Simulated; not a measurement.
# Pb_Ga (0) in a 72-atom cell of GaN (P6_3mc), part 2 of 2

Aim: the structure, spin and electronic states of Pb_Ga in GaN (P6_3mc) with charge 0. The model is a cell of 72 host atoms with 1 Ga taken out and 1 Pb put in.

Plane-wave PAW DFT, r2SCAN; relaxation and single points of a defect supercell.

So far: Starting point; Geometry, r2SCAN.

### 2. Geometry, r2SCAN (continued)

Level of this step: plane-wave PAW DFT, r2SCAN; relaxation of all atoms of a defect supercell; PAW set soft_1.

Relaxation path:

```tsv
step	energy less that of the first step (eV)	largest force component (eV/Å)
1	0.0000	7.8149
2	-4.2925	2.5563
3	-5.5288	0.2218
4	-5.5497	0.0431
5	-5.5499	0.0406
6	-5.5503	0.0207
7	-5.5505	0.0070
```

The atoms that moved most (Å, from the sites as typed, ahead of the random displacement, the mean shift of all atoms taken out):

```tsv
atom	dx	dy	dz	length
N40	0.003	-0.001	0.345	0.345
N11	-0.215	-0.126	-0.116	0.274
N43	0.001	0.246	-0.115	0.272
N35	0.193	-0.111	-0.110	0.248
Ga45	0.003	0.039	0.077	0.087
Ga37	0.037	-0.021	0.075	0.087
Ga13	-0.032	-0.022	0.077	0.086
Ga9	-0.029	-0.021	-0.071	0.080
```

The largest force component ends at 0.0070 eV/Å, within the tolerance of 0.02 eV/Å. The energy fell by 5.55 eV, counted from the randomly displaced start.

Neighbours of Pb34 at the end:

```tsv
atom	distance (Å)
N35	2.217
N43	2.222
N11	2.223
N40	2.266
Ga10	3.212
Ga42	3.213
Ga2	3.219
Ga66	3.221
Ga26	3.227
Ga58	3.228
Ga13	3.231
Ga45	3.233
Ga37	3.245
N36	3.254
Ga9	3.279
Ga41	3.279
```

### 3. Levels and charges at this geometry

Defect states can disperse in a cell of this size, so the energy is taken again at a 2×2×2 shifted mesh, on the relaxed structure. This run also reports how far each state near the gap is spread, and the spin density at the nuclei.

The sampling is now a 2×2×2 shifted mesh.

The input, q0_M1.point/input.yaml:

```yaml
crystal:
  checkpoint: "../q0_M1.relax.run"
  host: checkpoint
basis:
  ecutwfc: 500
  xc_grid: 2
hamiltonian:
  xc: r2scan
  pseudopotentials: { kind: paw, paw: { folder: soft_1 } }
kpoints:
  mp_grid: { grid: [2, 2, 2], shift: [0.5, 0.5, 0.5] }
magnetization:
  spin_polarized: true
  initial_magnetization: 1
  spin_locking: { lock_magnetization: hard }
scf:
  occupations: { method: fermi_dirac, width: 0.01 }
  max_iter: 100
output:
  forces: true
  eigenvalues: true
  charged_corrections:
    epsilon: [5.83, 5.83, 6.02]
    static_epsilon: [10.1, 10.1, 11.19]
    defect_position: [0.444444, 0.555556, 0.499553]
  eigenstates: { localisation: true }
  populations: true
  efg: {}
checkpoint:
  read: "../q0_M1.relax.run"
  write: "../q0_M1.point.run"
  compress: false
  write_wavefunctions: false
  write_every: 100000
```

Run with:

```console
> dft run input.yaml --threads 4 --pin off --max-ram 15073MiB --backend cpu --events-out ev --progress --plain --runs-dir out
```

Numbers of over 12 decimals in the logs are rounded to 6 here.

What it wrote:

```text
[...]
crystal.checkpoint: the structure is that of <dir>, a `relax` run, at its step 7: its result, under r2scan at a charge of 0 e; 72 atoms read, 0 with a starting moment; crystal.structure_sha256 for this input is
Pb: output.efg is read without spin–orbit coupling, which moves field gradients at and beside such atoms by some per cent and up to a factor of two; PAW files take it under magnetization.noncollinear and magnetization.spin_orbit
[...]
Crystal: 72 atoms, lattice volume = 818.845 Å³
Basis set: ecut = 500 eV, 20899 PW (Γ), exchange–correlation on 144×144×160 points (8 copies of the dense FFT grid, shifted against one another)
Bands: 397, of which v1, the nominal top of the filled ones, is band 325 counted from 1 (324 counted from 0)
Symmetry: 1 space group operations
[...]
k-points: 4 of 8 (time reversal used)
[...]
Stability of the state it starts from, as read at its close in the collinear treatment: not read, because the mixer in use, unlike msr1, does not test its closes by its own steps (another_mixer); its run was given moments
Starting moments: Σ|m| = 1 μB on 72 of 72 sites; this step starts from the density that it was given
[...]
SCF iter   9: F=-158477.902702 eV  HF=-158477.902702 eV  |F-HF|=4.20e-8  |Δ(HF+E_count)|=   3.71e-8  Δρ=2.37e-6 (↑2.35e-6 ↓2.37e-6)  dr2=8.74e-8  dr2_τ=6.41e-10  dr2_m=5.29e-10  M=1.000 μB ∫|m|=1.245 μB  ethr=1.54e-11  ⟨swp⟩=4.9  Hψ=10688  notcnv=0
SCF 1 converged in 9 iterations: F = -158477.902702 eV  dr2 = 8.74e-8
[...]
this state was not tested for a lower state beside it, because the mixer in use, unlike msr1, does not test its closes by its own steps (another_mixer; see scf.mixing.algorithm and scf.lower_state_search)
SCF converged after 9 iterations
Magnetization: 1.0000 μB (325.0000 up, 324.0000 down)
Absolute magnetization: 1.1927 μB (∫|ρ↑−ρ↓|, with the PAW one-centre terms)
[...]
Per-site moments (μB) at R_I (Å): [(0.000101761, 0.799736), (-0.000217578, 0.787420), (0.000239509, 0.802255), [... 69 left out ...]
Free energy (F): -158477.902702 eV
[...]
Internal energy: -158477.902702 eV  (E = F + TS)
E sigma→0 (E₀):  -158477.902702 eV
Fermi energy:    12.054159 (↑ 12.445354, ↓ 10.982221) eV
[...]
--- Forces (eV/Å), atoms counted from 1 ---
  atom   1  Ga    -0.01464229    -0.00272817    -0.00270774
  atom   2  Ga    -0.03555996    -0.04796996    -0.00250463
  [... 7 atoms left out ...]
  atom  10  Ga     0.00511188    -0.00252114     0.00425443
  atom  11  N      0.07475542     0.09272601     0.00518285
  [... 14 atoms left out ...]
  atom  26  Ga     0.01599000    -0.02184675     0.00869401
  [... 7 atoms left out ...]
  atom  34  Pb     0.00208111     0.00249652    -0.00157309
  atom  35  N      0.00079740    -0.00374316     0.02380565
  [... 4 atoms left out ...]
  atom  40  N      0.00040030     0.00498129    -0.02368668
  [... 2 atoms left out ...]
  atom  43  N     -0.04051020    -0.10205057     0.00790843
  [... 14 atoms left out ...]
  atom  58  Ga     0.02479397    -0.00307125     0.00860102
  [... 7 atoms left out ...]
  atom  66  Ga     0.02298448     0.05079549    -0.00225664
  [... 6 atoms left out ...]
  max |Σ_I F_I| component: 6.07e-3 eV/Å
--- PAW observables at the nuclei: V_zz in 10²¹ V/m², potentials from the cell's mean, atoms counted from 1 ---
  [... 2 lines on atoms farther from the defect left out ...]
  atom   2  Ga V_zz =    +1.968257   η = 0.9536   by run symmetry: allowed
            electrostatic potential = -4135.680983 V   contact ρ = 191345.048660 e/Å³   contact ρ_s (e/Å³): all electrons -0.066465, valence -0.064314
  [... 14 lines on atoms farther from the defect left out ...]
  atom  10  Ga V_zz =    -1.952194   η = 0.9893   by run symmetry: allowed
[...]
atom  11  N  V_zz =    +0.269372   η = 0.9869   by run symmetry: allowed
[...]
atom  26  Ga V_zz =    +1.906479   η = 0.9097   by run symmetry: allowed
[...]
atom  34  Pb V_zz =    +3.423860   η = 0.2058   by run symmetry: allowed
[...]
atom  35  N  V_zz =    +0.276135   η = 0.7086   by run symmetry: allowed
[...]
atom  40  N  V_zz =    -0.500858   η = 0.0053   by run symmetry: allowed
[...]
atom  43  N  V_zz =    +0.268298   η = 0.9670   by run symmetry: allowed
[...]
atom  58  Ga V_zz =    +1.907233   η = 0.9178   by run symmetry: allowed
[...]
atom  66  Ga V_zz =    +1.968912   η = 0.9394   by run symmetry: allowed
[...]
--- Band table (eV; the first three rows and the last of 8) ---
[...]
[... further k-points left out ...]
--- Löwdin populations: 72 sites ---
  site symbol       q [e]    m [muB]
     0     Ga     12.1472     0.0001
     1     Ga     12.1641    -0.0008
  [... 7 atoms left out ...]
     9     Ga     12.1640    -0.0012
    10      N      5.8238     0.1782
  [... 14 atoms left out ...]
    25     Ga     12.1635    -0.0008
  [... 7 atoms left out ...]
    33     Pb     12.8982     0.1650
    34      N      5.8250     0.1653
  [... 4 atoms left out ...]
    39      N      5.8241     0.2280
  [... 2 atoms left out ...]
    42      N      5.8239     0.1767
  [... 14 atoms left out ...]
    57     Ga     12.1635    -0.0008
  [... 7 atoms left out ...]
    65     Ga     12.1641    -0.0007
  [... 6 atoms left out ...]
  spilling = 0.001842 (of n_electrons = 649.000000)
```

The job ended after 5.5 min (4 threads of Arm Neoverse V2, shared host; peak memory 8 GiB; 22 min of CPU time).

Under r2SCAN at a 2×2×2 shifted mesh the largest force component on this structure is 0.10 eV/Å, so it isn't at rest in these settings.

From eigenstates.tsv, first k-point; energies on the run's zero. The participation number counts the atoms that a state is spread over, of 72; bands count from 0.

```tsv
spin	band	energy (eV)	occupation	participation	largest share on	share
down	318	9.082	1.00	41.8	N7	0.05
down	319	9.126	1.00	44.4	N11	0.05
down	320	9.151	1.00	42.0	N11	0.05
down	321	9.199	1.00	43.2	N40	0.04
down	322	9.395	1.00	43.8	N40	0.05
down	323	9.453	1.00	38.8	N35	0.07
down	324	12.533	0.00	8.0	Pb34	0.21
down	325	13.656	0.00	67.2	Pb34	0.02
down	326	14.290	0.00	58.2	Pb34	0.03
down	327	14.374	0.00	55.2	Pb34	0.04
down	328	14.586	0.00	66.3	Pb34	0.03
up	319	9.071	1.00	38.8	N51	0.05
up	320	9.104	1.00	44.3	N28	0.04
up	321	9.143	1.00	45.8	N15	0.04
up	322	9.345	1.00	48.2	N15	0.03
up	323	9.398	1.00	46.9	N27	0.04
up	324	11.783	1.00	7.3	Pb34	0.22
up	325	13.616	0.00	67.4	Pb34	0.02
up	326	14.231	0.00	51.8	Pb34	0.06
up	327	14.310	0.00	49.2	Pb34	0.06
up	328	14.543	0.00	63.7	Pb34	0.04
up	329	14.669	0.00	64.2	Pb34	0.03
```

Under r2SCAN at the first k-point of a 2×2×2 shifted mesh, the highest filled state is spin up, spread over 7 of 72 atoms, and the lowest empty one, 0.75 eV above it, is spin down, spread over 8 of 72 atoms.

Löwdin populations of the atoms near the centre, and their excess over far atoms of the same element, which can also hold differences between inequivalent host sites (the log counts sites from 0):

```tsv
atom	distance from the centre (Å)	electrons	excess
Pb34	0.03	12.898	-
N35	2.19	5.825	0.003
N43	2.22	5.824	0.002
N11	2.22	5.824	0.002
N40	2.29	5.824	0.002
Ga26	3.21	12.164	0.016
Ga58	3.22	12.163	0.016
Ga2	3.22	12.164	0.017
```

The largest moments in the atoms' spheres: N40 0.19, N11 0.15, N43 0.15, N35 0.14, Pb34 0.08, N59 0.01 μB.

Contact couplings A = (2/3) μ0 ge μB gN μN ρs / (2S h), for each element's most abundant magnetic isotope:

```tsv
atom	isotope	distance from the centre (Å)	contact spin density (e/Å³)	A (MHz)
Pb34	207Pb	0.03	174	24442.9
N40	14N	2.29	1.29	61.9
N11	14N	2.22	1.03	49.6
N43	14N	2.22	1.03	49.4
N35	14N	2.19	1.00	48.1
Ga13	69Ga	3.26	-0.166	-26.5
Ga45	69Ga	3.26	-0.166	-26.4
Ga37	69Ga	3.26	-0.165	-26.3
Ga10	69Ga	3.22	-0.0935	-14.9
Ga42	69Ga	3.22	-0.0925	-14.8
```

From the caveats of place-levels on the r2SCAN run of this state at a 2×2×2 shifted mesh, each cut to its opening words:

- charge 0 (1 μB): its displacements don't fall off away from the defect: farther atoms stand 0.017 Å off the host's places
- charge 0 (1 μB): flagged: stability check not made

### 4. Results

```json
{
 "charge": "0",
 "total moment": "1.00 μB, locked in the input",
 "energy gained in the first finished relaxation of this state as set up": "5.55 eV, from the randomly displaced start",
 "largest displacement from the ideal sites": "0.35 Å",
 "neighbours of Pb34": "N 2.22, N 2.22, N 2.22, N 2.27, Ga 3.21, Ga 3.21, Ga 3.22, Ga 3.22, Ga 3.23, Ga 3.23, Ga 3.23, Ga 3.23, Ga 3.24, N 3.25 Å",
 "move of Pb34 off its site": "0.04 Å",
 "highest filled state at the first k-point": "spin up, spread over 7 of 72 atoms",
 "lowest empty state at the first k-point": "0.75 eV above it, spin down, spread over 8 of 72 atoms",
 "largest moment in an atom's sphere": "0.19 μB on N40",
 "largest contact hyperfine coupling": "24443 MHz (207Pb, Pb34)"
}
```

**Reading.** At charge 0 the cell relaxes by 5.55 eV from its start (a figure that depends in part on that start) in its first finished relaxation; after the last one (r2SCAN) atoms stand up to 0.35 Å from the ideal sites; at the first k-point the highest filled state is spread over 7 of 72 atoms and the lowest empty one lies 0.75 eV above it. place-levels (r2SCAN) holds charge 0 at 1 μB, and puts (+1/0) at 2.12 eV and (0/−1) at 2.57 eV above the valence top, with a gap of 2.35 eV. The energy fell by 5.550 eV from the randomly displaced start; against the sites as typed, N40 ends farthest off, by 0.35 Å, once the mean shift is taken out. Keep in mind: r2SCAN makes the gap too small and tends to spread out bound carriers; spin–orbit coupling, which can matter with heavy atoms, is left out; force components of up to 0.10 eV/Å remain in a run at the final settings.

[Logs are printed without paths, hosts, clocks, repeated set-up lines and the standing remarks that a program may print on its own settings, such as how far it seeks lower states.]

[Hosts, paths, dates, database ids (printed as entryN), source tags and the programs' standing remarks are cut or masked in the printed files.]

[A defect's name tells the site on which it was built; relaxed atoms can leave that site.]

[For some hosts the program warned that the k-mesh of the response run may be too coarse for force constants and the static dielectric constant; such warnings are not shown here.]
